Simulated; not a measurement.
Consider GdSi2Rh2, space group I4/mmm.

Symmetry: I4/mmm, No. 139, tetragonal system. The conventional cell has a = 4.054 Å, b = 4.054 Å, c = 10.013 Å, α = 90.00°, β = 90.00°, γ = 90.00°. Nearest to Gd lie 10 Si at 3.12 to 3.77 Å and 8 Rh at 3.22 Å. Nearest to Si lie 4 Rh at 2.39 Å and 1 Si at 2.47 Å and 5 Gd at 3.12 to 3.77 Å. Nearest to Rh lie 4 Si at 2.39 Å and 4 Rh at 2.87 Å and 4 Gd at 3.22 Å. Farther neighbours are not listed.

```xyz
5
Lattice="-2.0271 2.0271 5.0064 2.0271 -2.0271 5.0064 2.0271 2.0271 -5.0064" Properties=species:S:1:pos:R:3 pbc="T T T"
Gd    0.0000    0.0000    0.0000
Si    0.0000    0.0000    6.2393
Si    0.0000    0.0000    3.7735
Rh    0.0000    2.0271    2.5032
Rh    2.0271    0.0000    2.5032
```

Level of theory: PBEsol with U = 6 eV on Gd f; plane-wave spin-polarised DFT, collinear, default PAW files, self-consistent single point. Run with cutoff 420 eV, 14×14×14 k-mesh, Fermi-Dirac occupations, smearing width 0.05 eV, initial order ferro +, supercell matrix ([1, 0, 0], [0, 1, 0], [0, 0, 1]), start orbitals atoms, starting moments 7 0 0 0 0 μB. The run is spin-polarised. Functional: PBEsol with U = 6 eV on Gd f. The cell is a computed entry of a database, at its computed volume; whether it is the phase that this substance takes at low temperature was not checked, so the results belong to this structure alone. The 4f shell is half filled, so it carries no orbital moment to first order.

**Question.** Give the site moment at this level of theory.

By Hund's rule a half-filled 4f shell holds seven parallel spins, so Gd carries about 7 μB. The site moments add up to 7.09 μB, near the cell's 7.23 μB; the rest lies between the atoms. Symmetry leaves 3 kinds of site among the 5 atoms, and equivalent atoms carry values of equal size. Of the site moment by atom, the largest in size is 7.09 μB, on Gd1.

Site moment by atom:

```tsv
atom	site moment (μB)
Gd1	7.09
Si2	0.00
Si3	0.00
Rh4	0.01
Rh5	0.01
```

Cost of the run (SCF, PBEsol+U, spin-polarised, GdSi2Rh2, 5 atoms, k-mesh 14×14×14, cutoff 420 eV): 38 s of wall time on 4 threads of Arm Neoverse V1, shared host.

[Logs and program files are shortened in this print: banners, set-up blocks, solver, clock and traceback lines can be left out without a mark of their own.]

[Logs are printed without paths, hosts, clocks, repeated set-up lines and the standing remarks that a program may print on its own settings, such as how far it seeks lower states.]

[Hosts, paths, dates, database ids (printed as entryN), source tags and the programs' standing remarks are cut or masked in the printed files.]

[Where a cell is said to come from a database of computed structures, the database is the Materials Project.]
